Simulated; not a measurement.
# IrO2 (P4_2/mnm): zone-centre modes under pressure, part 2 of 2

Wanted: Grüneisen parameters and pressure coefficients of the modes of IrO2 (P4_2/mnm).

DFT LDA, scalar-relativistic, plane waves, PAW; PAW set soft_1.

So far, highest optical mode at the zone centre (no LO-TO term) (cm⁻¹): step 5 (modes at rest) 774; step 7 (volume ratio 1.06) 690.

## (8) Relaxation of a member: 0.9 times the volume at rest

The cell is set to 0.9 times the volume at rest, and shape and atoms relax at that volume.

input.yaml

```yaml
crystal:
  lattice:
    - [4.2486292442, 0.0, 0.0]
    - [0.0, 4.2486292442, 0.0]
    - [0.0, 0.0, 3.0722131829]
  atoms:
    - { symbol: O, position: [0.3104732883, 0.3104732883, 0.0] }
    - { symbol: O, position: [0.1895267117, 0.8104732883, 0.5] }
    - { symbol: O, position: [0.6895267117, 0.6895267117, 0.0] }
    - { symbol: O, position: [0.8104732883, 0.1895267117, 0.5] }
    - { symbol: Ir, position: [0.0, 0.0, 0.0] }
    - { symbol: Ir, position: [0.5, 0.5, 0.5] }
kpoints:
  mp_grid: { grid: [8, 8, 12] }
hamiltonian:
  xc: lda
  pseudopotentials: { kind: paw, paw: { folder: soft_1 }, xc_functional: pbe }
scf:
  occupations: { method: methfessel_paxton, width: 0.2 }
output:
  forces: true
  stress: true
  eigenvalues: true
relax:
  adjacent_minimum: "off"
  f_tol: 0.001
  max_steps: 60
  cell: { stress_tol: 0.01, fix: [volume] }
```

The run is started by

```console
$ dft run input.yaml --threads 8 --pin off --max-ram 16384MiB --backend cpu --events-out ev --progress --plain --runs-dir out
```

Numbers of over 12 decimals in the logs are rounded to 6 here.

The program printed:

```text
[...]
Crystal: 6 atoms, lattice volume = 55.456 Å³
Basis set: ecut = 420 eV, 1067 PW (Γ)
Bands: 35, of which v1, the nominal top of the filled ones, is band 29 counted from 1 (28 counted from 0)
Symmetry: 16 space group operations
[...]
k-points: 105 of 768
[...]
cell:  # Å, volume = 55.4561 Å³
    - [4.239875, 0, 0.0]
    - [0, 4.239875, 0.0]
    - [0.0, 0.0, 3.084913]
  atoms:
    - { symbol: O, position: [0.310975, 0.310975, 0.0] }
    - { symbol: O, position: [0.189025, 0.810975, 0.500000] }
    - { symbol: O, position: [0.689025, 0.689025, 0.0] }
    - { symbol: O, position: [0.810975, 0.189025, 0.500000] }
    - { symbol: Ir, position: [0, 0, 0.0] }
    - { symbol: Ir, position: [0.5, 0.5, 0.500000] }
[key lines of the parts left out:]
SCF converged after 6 iterations
Free energy (F): -25544.795020 eV
Fermi energy:    17.589653 eV
P = ⅓ Tr σ = 41.8765 GPa (418.765 kbar)
```

Elapsed: 5.2 s, on 8 threads of AMD EPYC 7B13 (Zen 3), shared host; peak memory 0.59 GiB; 34 s of CPU time.

Relaxation path:

| step | energy less that of the first step (eV) | largest force component (eV/Å) | pressure (GPa) | volume (Å³) |
| --- | --- | --- | --- | --- |
| 1 | 0.0000 | 0.0087 | 42.45 | 55.46 |
| 2 | -0.0022 | 0.0040 | 41.89 | 55.46 |
| 3 | -0.0022 | 0.0008 | 41.88 | 55.46 |
| 4* | -0.0021 | 0.0007 | 41.88 | 55.46 |

Relaxation steps marked * repeat the geometry before them on a plane-wave basis chosen anew for their cell, so energy and pressure can jump there.

Forces are held to the 16 operations that the run works with; a distortion that breaks them can't arise in this run.

| conventional cell, symmetrised | before | after | change |
| --- | --- | --- | --- |
| a (Å) | 4.249 | 4.240 | -0.2 % |
| b (Å) | 4.249 | 4.240 | -0.2 % |
| c (Å) | 3.072 | 3.085 | +0.4 % |
| volume (Å³/atom) | 9.24 | 9.24 | -0.0 % |

The relaxed structure:

```cif
data_structure
_symmetry_space_group_name_H-M 'P 1'
_symmetry_Int_Tables_number 1
_cell_length_a 4.2399
_cell_length_b 4.2399
_cell_length_c 3.0849
_cell_angle_alpha 90.000
_cell_angle_beta 90.000
_cell_angle_gamma 90.000
_cell_volume 55.46
loop_
_atom_site_label
_atom_site_type_symbol
_atom_site_fract_x
_atom_site_fract_y
_atom_site_fract_z
_atom_site_occupancy
O1 O 0.31098 0.31098 0.00000 1
O2 O 0.18902 0.81098 0.50000 1
O3 O 0.68902 0.68902 0.00000 1
O4 O 0.81098 0.18902 0.50000 1
Ir5 Ir 0.00000 0.00000 0.00000 1
Ir6 Ir 0.50000 0.50000 0.50000 1
```

Numbers from this step:

```yaml
pressure: 41.88 GPa
volume_per_atom: 9.243 Å³
```

The largest force component left is 0.68 meV/Å, at a pressure of 41.88 GPa.

## (9) Zone-centre modes of the member: 0.9 times the volume at rest

The zone-centre modes follow for 0.9 times the volume at rest.

input.yaml, the sections that differ from step 8:

```yaml
crystal:
  lattice:
    - [4.2398751229, 0.0, 0.0]
    - [0.0, 4.2398751229, 0.0]
    - [0.0, 0.0, 3.0849127511]
  atoms:
    - { symbol: O, position: [0.3109753994, 0.3109753994, 0.0] }
    - { symbol: O, position: [0.1890246006, 0.8109753994, 0.5] }
    - { symbol: O, position: [0.6890246006, 0.6890246006, 0.0] }
    - { symbol: O, position: [0.8109753994, 0.1890246006, 0.5] }
    - { symbol: Ir, position: [0.0, 0.0, 0.0] }
    - { symbol: Ir, position: [0.5, 0.5, 0.5] }
output:
  eigenvalues: true
phonons:
  method: dfpt
# kpoints, hamiltonian, scf: as in step 8
# relax: removed
```

The program printed:

```text
[...]
Crystal: 6 atoms, lattice volume = 55.456 Å³
Basis set: ecut = 420 eV, 1067 PW (Γ), exchange–correlation on 60×60×48 points (8 copies of the dense FFT grid, shifted against one another)
Bands: 35, of which v1, the nominal top of the filled ones, is band 29 counted from 1 (28 counted from 0)
Symmetry: 16 space group operations
k-points: 238 of 768 (irreducible under 2 space group operations, time reversal used)
[...]
k-point 2: bands = [... 25 lower, 15.3622, 15.3705, 15.9819, 15.9819, 18.8637, 19.7905, 21.8320, 21.8320, ... 2 higher]
  k-point 237: bands = [... 25 lower, 15.2065, 16.0638, 16.0638, 17.0203, 17.0203, 20.2114, 20.2114, 21.6482, ... 2 higher]
[...]
ASR residual: 2.866e-5 → 0.000e0 eV/Å²; symmetrization residual: 4.533e-6 eV/Å²
  ASR residual per site (eV/Å²): 2.87e-5 2.87e-5 2.87e-5 2.87e-5 2.11e-5 2.11e-5
[...]
[key lines of the parts left out:]
SCF converged after 10 iterations
Free energy (F): -25544.795023 eV
Fermi energy:    17.589653 eV
```

It took 33 s on 8 threads; peak memory 1.6 GiB; 3.6 min of CPU time.

Numbers from this step:

```yaml
sum_rule_residual_before_enforcement: 2.87e-5 eV/Å²
highest_optical_mode_at_the_zone_centre_no_lo_to_term: 950.4 cm⁻¹
lowest_optical_zone_centre_mode: 33.82 cm⁻¹
```

Patterns of degenerate modes are one choice out of their space. Modes at Γ, with each element's share of the kinetic energy:

| mode | frequency (cm⁻¹) | symmetry | O % | Ir % |
| --- | --- | --- | --- | --- |
| 1 | 0.0 | acoustic | 14 | 86 |
| 2 | 0.0 | acoustic | 14 | 86 |
| 3 | 0.0 | acoustic | 14 | 86 |
| 4 | 33.8 | B1g | 100 | 0 |
| 5 | 210.0 | B1u | 5 | 95 |
| 6 | 281.9 | Eu | 5 | 95 |
| 7 | 281.9 | Eu | 5 | 95 |
| 8 | 369.6 | A2g | 100 | 0 |
| 9 | 399.2 | Eu | 88 | 12 |
| 10 | 399.2 | Eu | 88 | 12 |
| 11 | 702.4 | Eg | 100 | 0 |
| 12 | 702.4 | Eg | 100 | 0 |
| 13 | 824.5 | A2u | 86 | 14 |
| 14 | 833.1 | B1u | 95 | 5 |
| 15 | 931.0 | Eu | 93 | 7 |
| 16 | 931.0 | Eu | 93 | 7 |
| 17 | 931.4 | B2g | 100 | 0 |
| 18 | 950.4 | A1g | 100 | 0 |

Displacements in mode 4 (33.8 cm⁻¹), the largest set to 1:
```
O1  -1.00  1.00  0.00
O2   1.00  1.00  0.00
O3   1.00 -1.00  0.00
O4  -1.00 -1.00  0.00
Ir5  0.00  0.00  0.00
Ir6  0.00  0.00  0.00
```

Displacements in mode 14 (833.1 cm⁻¹), the largest set to 1:
```
O1   0.00  0.00  1.00
O2   0.00  0.00 -1.00
O3   0.00  0.00  1.00
O4   0.00  0.00 -1.00
Ir5  0.00  0.00  0.09
Ir6  0.00  0.00 -0.09
```

The lowest optical mode is real, 33.8 cm⁻¹, and the highest lies at 950.4 cm⁻¹.

Between step 5 and this run (volume ratio 0.9) the value for the highest optical mode at the zone centre (no LO-TO term) moves from 774 cm⁻¹ to 950 cm⁻¹ (+23 %).

## (10) All members side by side

The members are set side by side, also those not shown above.

Each row is one cell with its response, relaxed at fixed volume as far as symmetry leaves anything free; energies are extrapolated to zero smearing, and E0 is that at rest; shape and atoms are relaxed in each cell where symmetry leaves them free; all runs use 8×8×12 k points and Methfessel-Paxton smearing of 0.2 eV. State of the crystal along the series:

| volume ratio | V (Å³/atom) | pressure (GPa) | E - E0 (meV/atom) | first cell vector (Å) | third cell vector (Å) |
| --- | --- | --- | --- | --- | --- |
| 0.9 | 9.243 | 41.88 | 122 | 4.24 | 3.085 |
| 0.92 | 9.448 | 31.56 | 74.99 | 4.28 | 3.095 |
| 0.94 | 9.653 | 22.32 | 40.55 | 4.319 | 3.105 |
| 0.96 | 9.859 | 14.04 | 17.32 | 4.358 | 3.115 |
| 0.98 | 10.06 | 6.632 | 4.171 | 4.396 | 3.125 |
| 0.99 | 10.17 | 3.222 | 1.028 | 4.414 | 3.131 |
| 1 | 10.27 | -9.89e-4 | 0 | 4.433 | 3.136 |
| 1.02 | 10.47 | -5.93 | 3.859 | 4.47 | 3.146 |
| 1.04 | 10.68 | -11.22 | 14.93 | 4.506 | 3.157 |
| 1.06 | 10.89 | -15.95 | 32.42 | 4.541 | 3.167 |

Each mode is tracked from rest by its pattern, and modes that stay within 0.3 cm⁻¹ of each other stand once; the 10 lowest of 11 levels; shape and atoms are relaxed in each cell where symmetry leaves them free; all runs use 8×8×12 k points and Methfessel-Paxton smearing of 0.2 eV. Optical modes along the series:

| V (Å³/atom) | mode 4 B1g (cm⁻¹) | mode 5 B1u (cm⁻¹) | mode 6 Eu (cm⁻¹) | mode 8 A2g (cm⁻¹) | mode 9 Eu (cm⁻¹) | mode 11 Eg (cm⁻¹) | mode 13 A2u (cm⁻¹) | mode 14 B1u (cm⁻¹) | mode 15 B2g (cm⁻¹) | mode 16 to A1g (cm⁻¹) |
| --- | --- | --- | --- | --- | --- | --- | --- | --- | --- | --- |
| 9.243 | 33.82 | 210 | 281.9 | 369.6 | 399.2 | 702.4 | 824.5 | 833.1 | 931.4 | 950.4 |
| 9.448 | 94.16 | 206.2 | 274 | 372.7 | 397.4 | 677.7 | 801.4 | 811 | 894.9 | 912.6 |
| 9.653 | 125.8 | 202.2 | 266.1 | 374.9 | 395.1 | 654.1 | 779.2 | 789.7 | 859.7 | 876.1 |
| 9.859 | 148.4 | 198.1 | 258.4 | 376.4 | 392.4 | 631.5 | 757.7 | 769.2 | 825.8 | 840.9 |
| 10.06 | 166.1 | 193.9 | 250.7 | 377.1 | 389.3 | 609.8 | 737.1 | 749.4 | 793.1 | 806.9 |
| 10.17 | 173.6 | 191.8 | 246.8 | 377.2 | 387.6 | 599.3 | 727 | 739.8 | 777.1 | 790.3 |
| 10.27 | 180.3 | 189.7 | 243 | 377.2 | 385.8 | 589 | 717.2 | 730.3 | 761.5 | 773.9 |
| 10.47 | 192.2 | 185.5 | 235.3 | 376.8 | 382 | 569.1 | 698.1 | 712 | 731 | 741.9 |
| 10.68 | 202.1 | 181.2 | 227.6 | 375.9 | 377.8 | 550 | 679.7 | 694.2 | 701.5 | 710.9 |
| 10.89 | 210.6 | 177 | 219.8 | 374.6 | 373.4 | 531.7 | 662.1 | 677.2 | 673 | 680.7 |

From cubic fits (parabolas where under five rows exist) of ln ω and P against ln V through the rows within about 4 % of rest: γ = −d ln ω / d ln V and dω/dP = γ ω / B. Slopes at rest:

| mode | fitted frequency at rest (cm⁻¹) | Grüneisen parameter γ | dω/dP (cm⁻¹/GPa) |
| --- | --- | --- | --- |
| mode 4 B1g | 180.4 | -3.58 | -2.06 |
| mode 5 B1u | 189.7 | 1.11 | 0.67 |
| mode 6 Eu | 243 | 1.58 | 1.22 |
| mode 8 A2g | 377.2 | 0.02 | 0.03 |
| mode 9 Eu | 385.8 | 0.47 | 0.58 |
| mode 11 Eg | 589 | 1.73 | 3.25 |
| mode 13 A2u | 717.2 | 1.36 | 3.11 |
| mode 14 B1u | 730.3 | 1.28 | 2.99 |
| mode 15 B2g | 761.4 | 2.04 | 4.95 |
| mode 16 to A1g | 773.9 | 2.1 | 5.18 |
| mode 17 | 774 | 1.89 | 4.68 |

## (11) What came out

```
members                                                          : 10
highest optical mode at the zone centre (no LO-TO term), at rest : 774.1 cm⁻¹
bulk modulus at rest                                             : 313 GPa
mode 14 B1u, γ                                                   : 1.28
mode 15 B2g, γ                                                   : 2.04
mode 16 to A1g, γ                                                : 2.10
mode 17, γ                                                       : 1.89
```

What this shows: The series spans -15.9 to 41.9 GPa, and the slope at rest gives a bulk modulus of 313 GPa. Among the modes in the table of slopes γ runs from -3.58 (mode 4 B1g) to 2.10 (mode 16 to A1g). A negative γ means that the mode softens under pressure. One k mesh and one cutoff serve the ground states and modes of all volumes. These are harmonic frequencies at zero temperature: anharmonic shifts, linewidths and thermal expansion are left out. Spin-orbit coupling is left out, which can matter for the heavy elements here. With no gap, or one that is small against the smearing, the frequencies hang on the k mesh and the smearing, most of all near Kohn anomalies. A semilocal functional can close a gap that the real compound would have, so the metallic treatment may be an artefact of the level. The PAW files were made for PBE; the program adapts parts of them to the functional of the run, but their partial waves stay those of PBE, an approximation that was not tested in this session. Only the zone centre was solved, so an instability at another wavevector cannot show here.

[Logs are printed without paths, hosts, clocks, repeated set-up lines and the standing remarks that a program may print on its own settings, such as how far it seeks lower states.]

[Hosts, paths, dates, database ids (printed as entryN), source tags and the programs' standing remarks are cut or masked in the printed files.]
